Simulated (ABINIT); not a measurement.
## AlP (P6_3mc): G0W0 in ABINIT against the k mesh

Wanted: the cheapest k mesh that holds the gap of AlP (P6_3mc).

Main program and level: ABINIT 10.8.3; LDA and many-body steps on it, plane waves.

### Step 1. Set-up

The structure is hexagonal, space group P6_3mc (No. 186). Conventional cell: a = 3.863 Å, b = 3.863 Å, c = 6.341 Å, α = 90.00°, β = 90.00°, γ = 120.00°. Nearest to Al lie 4 P at 2.37 to 2.38 Å. P has 4 Al at 2.37 to 2.38 Å nearest. Farther neighbours are not listed.

The cell and positions are those that the Materials Project relaxed with its own functionals (PBE, PBE+U or r2SCAN), kept fixed. This is not the form that AlP usually takes at ambient conditions.

### Step 2. Empty states on the mesh, 3×3×2 mesh, 202 bands

This step: ABINIT 10.8.3; DFT, LDA, plane waves, norm-conserving pseudopotentials.

The sums over transitions need many empty states on a uniform mesh; this step solves for them.

run.abi

```
acell 3*1.0 Angstrom
rprim 
  3.863482788917 0.000000000021 0.000000000000
  -1.931741394477 3.345874242275 0.000000000000
  0.000000000000 0.000000000000 6.341443150000
ntypat 2
znucl 13 15
natom 4
typat 1 1 2 2
xred 
  0.333333333333 0.666666666667 0.000069000000
  0.666666666667 0.333333333333 0.500069000000
  0.333333333333 0.666666666667 0.374931000000
  0.666666666667 0.333333333333 0.874931000000
pp_dirpath "pseudos"
pseudos "Al.upf, P.upf"
ecut 18
ngkpt 3 3 2
nshiftk 1
shiftk 0 0 0
kptopt 1
chksymbreak 0
irdden 1
istwfk *1
nband 202
prtvol 0
optdriver 6
gwr_task "HDIAGO"
paral_kgb 0
occopt 1
indata_prefix "in"
outdata_prefix "out"
tmpdata_prefix "tmp"
```

Launch:

```
$ OMP_NUM_THREADS=1 mpirun -n 4 abinit run.abi > log
```

The log of the run:

```text
.Version 10.8.3 of ABINIT. v10.8.2 released Aug 2026.

 Symmetries : space group P6_3 m c (#186); Bravais hP (primitive hexag.)
[... echo of the input left out ...]
== DATASET  1 ==================================================================
-   mpi_nproc: 4, omp_nthreads: 1 (-1 if OMP is not activated)

--- !DatasetInfo
iteration_state: {dtset: 1, }
dimensions: {natom: 4, nkpt: 6, mband: 202, nsppol: 1, nspinor: 1, nspden: 1, mpw: 2040, }
cutoff_energies: {ecut:  18.0, pawecutdg:  -1.0, }
[...]
Indirect band gap semiconductor
 Fundamental gap:     2.102 (eV)
   VBM:     4.125 (eV) at k: [ 0.0000E+00,  0.0000E+00,  0.0000E+00]
   CBM:     6.227 (eV) at k: [ 3.3333E-01,  3.3333E-01,  0.0000E+00]
 Direct gap:         2.257 (eV) at k: [ 0.0000E+00,  0.0000E+00,  0.0000E+00]

== END DATASET(S) ==============================================================
================================================================================

 -outvars: echo values of variables after computation  --------
           etotal      0.0000000000E+00
            nband         202
             nkpt           6
          spgroup         186
 [... the other variables as echoed above ...]

 Calculation completed.
```

The job ended after 13 s (4 MPI ranks of Arm Neoverse V2, shared host; peak memory 1.1 GiB; 52 s of CPU time).

Numbers from this step:

```yaml
gap: 2.102 eV
k_of_the_valence_top: 0, 0, 0
k_of_the_conduction_bottom: 0.3333, 0.3333, 0
least_direct_gap: 2.257 eV
k_points_computed: 6
lowest_point_of_the_top_converged_band_above_the_valence_top: 89.5884 eV
```

On this mesh the gap is 2.102 eV.

The density comes from a self-consistent run that is not shown.

### Step 3. Empty states on the mesh, 3×3×1 mesh, 63 bands

Edit run.abi of step 2 so:

```diff
@@ -17,3 +17,3 @@
 ecut 18
-ngkpt 3 3 2
+ngkpt 3 3 1
 nshiftk 1
@@ -24,3 +24,3 @@
 istwfk *1
-nband 202
+nband 63
 prtvol 0
```

The log of the run:

```text
[banner, memory and clock lines left out]
.Version 10.8.3 of ABINIT. v10.8.2 released Aug 2026.

 Symmetries : space group P6_3 m c (#186); Bravais hP (primitive hexag.)
[... echo of the input left out ...]
== DATASET  1 ==================================================================
-   mpi_nproc: 4, omp_nthreads: 1 (-1 if OMP is not activated)

--- !DatasetInfo
iteration_state: {dtset: 1, }
dimensions: {natom: 4, nkpt: 3, mband: 63, nsppol: 1, nspinor: 1, nspden: 1, mpw: 2019, }
cutoff_energies: {ecut:  18.0, pawecutdg:  -1.0, }
[...]
Integrated=    1.6000E+01

 === KS gaps after direct diagonalization ===
 Indirect band gap semiconductor
 Fundamental gap:     2.102 (eV)
   VBM:     4.125 (eV) at k: [ 0.0000E+00,  0.0000E+00,  0.0000E+00]
   CBM:     6.227 (eV) at k: [ 3.3333E-01,  3.3333E-01,  0.0000E+00]
 Direct gap:         2.257 (eV) at k: [ 0.0000E+00,  0.0000E+00,  0.0000E+00]

== END DATASET(S) ==============================================================

 -outvars: echo values of variables after computation  --------
           etotal      0.0000000000E+00
            nband          63
             nkpt           3
          spgroup         186
 [... the other variables as echoed above ...]

 Calculation completed.
```

Elapsed: 7.3 s, on 4 MPI ranks; peak memory 0.73 GiB; 29 s of CPU time.

This step gave:

```yaml
gap: 2.102 eV
k_of_the_valence_top: 0, 0, 0
k_of_the_conduction_bottom: 0.3333, 0.3333, 0
least_direct_gap: 2.257 eV
k_points_computed: 3
lowest_point_of_the_top_converged_band_above_the_valence_top: 32.19 eV
```

On this mesh the gap is 2.102 eV.

### Step 4. Empty states on the mesh, 6×6×4 mesh, 63 bands

Edit run.abi of step 3 so:

```diff
@@ -17,3 +17,3 @@
 ecut 18
-ngkpt 3 3 1
+ngkpt 6 6 4
 nshiftk 1
```

The log of the run:

```text
[banner, memory and clock lines left out]
.Version 10.8.3 of ABINIT. v10.8.2 released Aug 2026.

 Symmetries : space group P6_3 m c (#186); Bravais hP (primitive hexag.)
[... echo of the input left out ...]
== DATASET  1 ==================================================================
-   mpi_nproc: 4, omp_nthreads: 1 (-1 if OMP is not activated)

--- !DatasetInfo
iteration_state: {dtset: 1, }
dimensions: {natom: 4, nkpt: 21, mband: 63, nsppol: 1, nspinor: 1, nspden: 1, mpw: 2040, }
cutoff_energies: {ecut:  18.0, pawecutdg:  -1.0, }
[...]
Integrated=    1.6000E+01

 === KS gaps after direct diagonalization ===
 Indirect band gap semiconductor
 Fundamental gap:     1.808 (eV)
   VBM:     4.125 (eV) at k: [ 0.0000E+00,  0.0000E+00,  0.0000E+00]
   CBM:     5.933 (eV) at k: [ 5.0000E-01,  0.0000E+00,  0.0000E+00]
 Direct gap:         2.257 (eV) at k: [ 0.0000E+00,  0.0000E+00,  0.0000E+00]

== END DATASET(S) ==============================================================

 -outvars: echo values of variables after computation  --------
           etotal      0.0000000000E+00
            nband          63
             nkpt          21
          spgroup         186
 [... the other variables as echoed above ...]

 Calculation completed.
```

Run time: 34 s. Hardware: 4 MPI ranks; peak memory 1.1 GiB; 2.3 min of CPU time.

Numbers from this step:

- gap: 1.808 eV
- k of the valence top: 0, 0, 0
- k of the conduction bottom: 0.5, 0, 0
- least direct gap: 2.257 eV
- k points computed: 21
- lowest point of the top converged band, above the valence top: 30.69 eV

On this mesh the gap is 1.808 eV.

### Step 5. Screening, 3×3×1 mesh, 55 bands, screening to 106.1 eV

The RPA dielectric matrix is built and inverted for each q.

This step: RPA screening on LDA, plane waves, norm-conserving pseudopotentials.

Edit run.abi of step 4 so:

```diff
@@ -17,3 +17,3 @@
 ecut 18
-ngkpt 6 6 4
+ngkpt 3 3 1
 nshiftk 1
@@ -22,10 +22,11 @@
 chksymbreak 0
-irdden 1
 istwfk *1
-nband 63
-prtvol 0
-optdriver 6
-gwr_task "HDIAGO"
-paral_kgb 0
 occopt 1
+irdwfk 1
+optdriver 3
+nband 55
+ecuteps 3.9
+inclvkb 2
+awtr 1
+symchi 1
 indata_prefix "in"
```

The log of the run:

```text
.Version 10.8.3 of ABINIT. v10.8.2 released Aug 2026.

 Symmetries : space group P6_3 m c (#186); Bravais hP (primitive hexag.)
[... echo of the input left out ...]
== DATASET  1 ==================================================================
-   mpi_nproc: 4, omp_nthreads: 1 (-1 if OMP is not activated)

--- !DatasetInfo
iteration_state: {dtset: 1, }
dimensions: {natom: 4, nkpt: 3, mband: 55, nsppol: 1, nspinor: 1, nspden: 1, mpw: 2019, }
cutoff_energies: {ecut:  18.0, pawecutdg:  -1.0, }
electrons: {nelect:   1.60000000E+01, charge:   0.00000000E+00, occopt:   1.00000000E+00, tsmear:   1.00000000E-02, }

 SCREENING: Calculation of the susceptibility and dielectric matrices

 Based on a program developped by R.W. Godby, V. Olevano, G. Onida, and L. Reining.
 Incorporated in ABINIT by V. Olevano, G.-M. Rignanese, and M. Torrent.
.Using double precision arithmetic ; gwpc =  8

[... cell and pseudopotentials left out ...]
--------------------------------------------------------------------------------

 ==== K-mesh for the wavefunctions ====
 Number of points in the irreducible wedge :     3
[... list of points left out ...]
 Together with 12 symmetry operations and time-reversal symmetry
 yields     9 points in the full Brillouin Zone.

 ==== Q-mesh for the screening function ====
 Number of points in the irreducible wedge :     3
[... list of points left out ...]
 Together with 12 symmetry operations and time-reversal symmetry
 yields     9 points in the full Brillouin Zone.

 setmesh: FFT mesh size selected  =    18x   18x   36
          total number of points  =        11664

 vcoul_init : cutoff-mode = AUXILIARY_FUNCTION
 q-points for optical limit:   1
     1)      0.000010    0.000020    0.000030

- screening: taking advantage of time-reversal symmetry
- Maximum band index for partially occupied states nbvw = 8
- Remaining bands to be divided among processors   nbcw = 47
- Number of bands treated by each node ~11

 Number of electrons calculated from density =   16.0000; Expected =   16.0000
 average of density, n =  0.028923
 r_s =    2.0209
 omega_plasma =   16.4051 [eV]

 calculating chi0 at frequencies [eV] :
  1    0.000000E+00    0.000000E+00
  2    0.000000E+00    1.640510E+01

--------------------------------------------------------------------------------
  q-point number  1        q = ( 0.000000, 0.000000, 0.000000) [r.l.u.]
--------------------------------------------------------------------------------
[... chi0 elements left out ...]
 For q-point:  0.000010 0.000020 0.000030
  dielectric constant =  11.8242
  dielectric constant without local fields =  13.4821

  Average fulfillment of the sum rule on Im[epsilon] for q-point    1 :     66.98  [%]
[... wings left out ...]
  q-point number  2        q = ( 0.333333, 0.000000, 0.000000) [r.l.u.]
--------------------------------------------------------------------------------
[... chi0 elements left out ...]
  Average fulfillment of the sum rule on Im[epsilon] for q-point    2 :     74.02  [%]

 [... 1 further q-points ...]
```

Wall time 2.4 s (4 MPI ranks); peak memory 0.08 GiB; 9.3 s of CPU time.

This step gave:

* ε∞ with local fields, on this mesh, along the program's q direction: 11.82
* the same without local fields: 13.48
* plasma frequency: 16.41 eV
* plane waves in the screening matrix: 197

Local fields lower ε∞ by 12 %. On a Γ-centred mesh this coarse the value itself is usually too large, while a short band sum pulls it down.

### Step 6. 3×3×1

This step: G0W0 on LDA, plane waves, norm-conserving pseudopotentials.

Edit run.abi of step 5 so:

```diff
@@ -25,8 +25,17 @@
 irdwfk 1
-optdriver 3
+optdriver 4
 nband 55
+gwcalctyp 0
+ecutsigx 18
+symsigma 1
+nkptgw 2
+kptgw 
+  0.0000000000 0.0000000000 0.0000000000
+  0.3333333333 0.3333333333 0.0000000000
+bdgw 
+  7 10
+  6 11
 ecuteps 3.9
-inclvkb 2
-awtr 1
-symchi 1
+irdscr 1
+ppmodel 1
 indata_prefix "in"
```

The log of the run:

```text
.Version 10.8.3 of ABINIT. v10.8.2 released Aug 2026.

 Symmetries : space group P6_3 m c (#186); Bravais hP (primitive hexag.)
[... echo of the input left out ...]
== DATASET  1 ==================================================================
-   mpi_nproc: 4, omp_nthreads: 1 (-1 if OMP is not activated)

--- !DatasetInfo
iteration_state: {dtset: 1, }
dimensions: {natom: 4, nkpt: 3, mband: 55, nsppol: 1, nspinor: 1, nspden: 1, mpw: 2019, }
cutoff_energies: {ecut:  18.0, pawecutdg:  -1.0, }
electrons: {nelect:   1.60000000E+01, charge:   0.00000000E+00, occopt:   1.00000000E+00, tsmear:   1.00000000E-02, }

 SIGMA: Calculation of the GW corrections

 Based on a program developped by R.W. Godby, V. Olevano, G. Onida, and L. Reining.
 Incorporated in ABINIT by V. Olevano, G.-M. Rignanese, and M. Torrent.
.Using double precision arithmetic ; gwpc =  8

[... cell and pseudopotentials left out ...]
--------------------------------------------------------------------------------

 ==== K-mesh for the wavefunctions ====
 Number of points in the irreducible wedge :     3
[... list of points left out ...]
 Together with 12 symmetry operations and time-reversal symmetry
 yields     9 points in the full Brillouin Zone.

 ==== Q-mesh for screening function ====
 Number of points in the irreducible wedge :     3
[... list of points left out ...]
 Together with 12 symmetry operations and time-reversal symmetry
 yields     9 points in the full Brillouin Zone.

 vcoul_init : cutoff-mode = AUXILIARY_FUNCTION
 q-points for optical limit:   1
     1)      0.000010    0.000020    0.000030
 setmesh: FFT mesh size selected  =    27x   27x   48
          total number of points  =        34992

 Number of electrons calculated from density =   16.0000; Expected =   16.0000
 average of density, n =  0.028923
 r_s =    2.0209
 omega_plasma =   16.4051 [eV]

 === KS Band Gaps ===
  >>>> For spin  1
   Minimum direct gap =   2.2566 [eV], located at k-point      :   0.0000  0.0000  0.0000
   Fundamental gap    =   2.1020 [eV], Top of valence bands at :   0.0000  0.0000  0.0000
                                       Bottom of conduction at :   0.3333  0.3333  0.0000
 SIGMA fundamental parameters:
 PLASMON POLE MODEL  1
 number of plane-waves for SigmaX                 1985
 number of plane-waves for SigmaC and W            197
 number of plane-waves for wavefunctions          1985
 number of bands                                    55
 number of independent spin polarizations            1
 number of spinorial components                      1
 number of k-points in IBZ                           3
 number of q-points in IBZ                           3
 number of symmetry operations                      12
 number of k-points in BZ                            9
 number of q-points in BZ                            9
 number of frequencies for dSigma/dE                 9
 frequency step for dSigma/dE [eV]                0.25
 number of omega for Sigma on real axis              0
 max omega for Sigma on real axis  [eV]           0.00
 zcut for avoiding poles [eV]                     0.10

 EPSILON^-1 parameters (SCR file):
 dimension of the eps^-1 matrix on file            197
 dimension of the eps^-1 matrix used               197
 number of plane-waves for wavefunctions          1985
 number of bands                                    55
 number of q-points in IBZ                           3
 number of frequencies                               2
 number of real frequencies                          1
 number of imag frequencies                          1

 matrix elements of self-energy operator (all in [eV])

 Perturbative Calculation

--- !SelfEnergy_ee
iteration_state: {dtset: 1, }
kpoint     : [   0.000,    0.000,    0.000, ]
spin       : 1
KS_gap     :    2.257
QP_gap     :    3.121
Delta_QP_KS:    0.864
data: !SigmaeeData |
     Band     E0 <VxcDFT>   SigX SigC(E0)      Z dSigC/dE  Sig(E)    E-E0       E
        7   4.125 -11.859 -14.289   2.148   0.768  -0.301 -12.076  -0.216   3.909
        8   4.125 -11.859 -14.289   2.148   0.768  -0.301 -12.076  -0.216   3.909
        9   6.382  -9.621  -5.241  -3.555   0.785  -0.273  -8.973   0.648   7.030
       10   7.173 -10.176  -5.346  -3.969   0.779  -0.283  -9.505   0.672   7.845

--- !SelfEnergy_ee
iteration_state: {dtset: 1, }
kpoint     : [   0.333,    0.333,    0.000, ]
spin       : 1
KS_gap     :    4.560
QP_gap     :    5.410
Delta_QP_KS:    0.850
data: !SigmaeeData |
     Band     E0 <VxcDFT>   SigX SigC(E0)      Z dSigC/dE  Sig(E)    E-E0       E
        6   1.501 -10.568 -13.602   2.622   0.764  -0.309 -10.882  -0.314   1.187
        7   1.501 -10.568 -13.602   2.622   0.764  -0.309 -10.882  -0.314   1.187
        8   1.667 -10.635 -13.620   2.562   0.768  -0.301 -10.961  -0.326   1.342
        9   6.227  -8.290  -4.133  -3.497   0.796  -0.257  -7.765   0.524   6.752
       10  10.133 -10.700  -5.276  -4.367   0.764  -0.310  -9.892   0.807  10.940
       11  10.133 -10.700  -5.276  -4.367   0.764  -0.310  -9.892   0.807  10.940

== END DATASET(S) ==============================================================
================================================================================

 -outvars: echo values of variables after computation  --------
           etotal      0.0000000000E+00
            nband          55
             nkpt           3
          spgroup         186
 [... the other variables as echoed above ...]

 Calculation completed.
```

Run time: 2.6 s. Hardware: 4 MPI ranks; peak memory 0.09 GiB; 10 s of CPU time.

This step gave:

| Quantity | Value |
| --- | --- |
| G0W0 gap on the points computed | 2.843 eV |
| starting gap on the mesh | 2.102 eV |
| k of the valence top | 0, 0, 0 |
| k of the conduction bottom | 0.3333, 0.3333, 0 |
| Z at the valence top | 0.768 |
| Z at the conduction bottom | 0.796 |
| least direct G0W0 gap on the computed points | 3.121 eV |

### Step 7. Screening, 3×3×2 mesh, 55 bands, screening to 106.1 eV

This step: RPA screening on LDA, plane waves, norm-conserving pseudopotentials.

Edit run.abi of step 6 so:

```diff
@@ -17,3 +17,3 @@
 ecut 18
-ngkpt 3 3 1
+ngkpt 3 3 2
 nshiftk 1
@@ -25,17 +25,8 @@
 irdwfk 1
-optdriver 4
+optdriver 3
 nband 55
-gwcalctyp 0
-ecutsigx 18
-symsigma 1
-nkptgw 2
-kptgw 
-  0.0000000000 0.0000000000 0.0000000000
-  0.3333333333 0.3333333333 0.0000000000
-bdgw 
-  7 10
-  6 11
 ecuteps 3.9
-irdscr 1
-ppmodel 1
+inclvkb 2
+awtr 1
+symchi 1
 indata_prefix "in"
```

The log of the run:

```text
.Version 10.8.3 of ABINIT. v10.8.2 released Aug 2026.

 Symmetries : space group P6_3 m c (#186); Bravais hP (primitive hexag.)
[... echo of the input left out ...]
== DATASET  1 ==================================================================
-   mpi_nproc: 4, omp_nthreads: 1 (-1 if OMP is not activated)

--- !DatasetInfo
iteration_state: {dtset: 1, }
dimensions: {natom: 4, nkpt: 6, mband: 55, nsppol: 1, nspinor: 1, nspden: 1, mpw: 2040, }
cutoff_energies: {ecut:  18.0, pawecutdg:  -1.0, }
electrons: {nelect:   1.60000000E+01, charge:   0.00000000E+00, occopt:   1.00000000E+00, tsmear:   1.00000000E-02, }

 SCREENING: Calculation of the susceptibility and dielectric matrices

 Based on a program developped by R.W. Godby, V. Olevano, G. Onida, and L. Reining.
 Incorporated in ABINIT by V. Olevano, G.-M. Rignanese, and M. Torrent.
.Using double precision arithmetic ; gwpc =  8

[... cell and pseudopotentials left out ...]
--------------------------------------------------------------------------------

 ==== K-mesh for the wavefunctions ====
 Number of points in the irreducible wedge :     6
[... list of points left out ...]
 Together with 12 symmetry operations and time-reversal symmetry
 yields    18 points in the full Brillouin Zone.

 ==== Q-mesh for the screening function ====
 Number of points in the irreducible wedge :     6
[... list of points left out ...]
 Together with 12 symmetry operations and time-reversal symmetry
 yields    18 points in the full Brillouin Zone.

 setmesh: FFT mesh size selected  =    18x   18x   36
          total number of points  =        11664

 vcoul_init : cutoff-mode = AUXILIARY_FUNCTION
 q-points for optical limit:   1
     1)      0.000010    0.000020    0.000030

- screening: taking advantage of time-reversal symmetry
- Maximum band index for partially occupied states nbvw = 8
- Remaining bands to be divided among processors   nbcw = 47
- Number of bands treated by each node ~11

 Number of electrons calculated from density =   16.0000; Expected =   16.0000
 average of density, n =  0.028923
 r_s =    2.0209
 omega_plasma =   16.4051 [eV]

 calculating chi0 at frequencies [eV] :
  1    0.000000E+00    0.000000E+00
  2    0.000000E+00    1.640510E+01

--------------------------------------------------------------------------------
  q-point number  1        q = ( 0.000000, 0.000000, 0.000000) [r.l.u.]
--------------------------------------------------------------------------------
[... chi0 elements left out ...]
 For q-point:  0.000010 0.000020 0.000030
  dielectric constant =  11.8505
  dielectric constant without local fields =  13.5824

  Average fulfillment of the sum rule on Im[epsilon] for q-point    1 :     66.90  [%]
[... wings left out ...]
  q-point number  2        q = ( 0.333333, 0.000000, 0.000000) [r.l.u.]
--------------------------------------------------------------------------------
[... chi0 elements left out ...]
  Average fulfillment of the sum rule on Im[epsilon] for q-point    2 :     74.03  [%]

 [... 4 further q-points ...]
```

It took 3.5 s on 4 MPI ranks; peak memory 0.37 GiB.

Numbers from this step:

| Item | Value |
| --- | --- |
| ε∞ with local fields, on this mesh, along the program's q direction | 11.85 |
| the same without local fields | 13.58 |
| plasma frequency | 16.41 eV |
| plane waves in the screening matrix | 197 |

[end of part 1 of 2]

[Paths, hosts, dates, memory and timing lines, banners, echoed tables and standing remarks are left out of the program output.]

[Logs are printed without paths, hosts, clocks, repeated set-up lines and the standing remarks that a program may print on its own settings, such as how far it seeks lower states.]

[Runs of the session that timed out or met a known fault of the program may be left out.]

[Hosts, paths, dates, database ids (printed as entryN), source tags and the programs' standing remarks are cut or masked in the printed files.]

[G0W0 gaps are taken among the corrected bands and points alone; a level outside them can change the order at an edge.]

[Where the unnamed code stands beside ABINIT at settings called matched, ABINIT's density can come from a denser mesh and the files from another edition; pairs whose starting gaps differed by over 0.03 eV were left out, so agreement reads better than it is.]
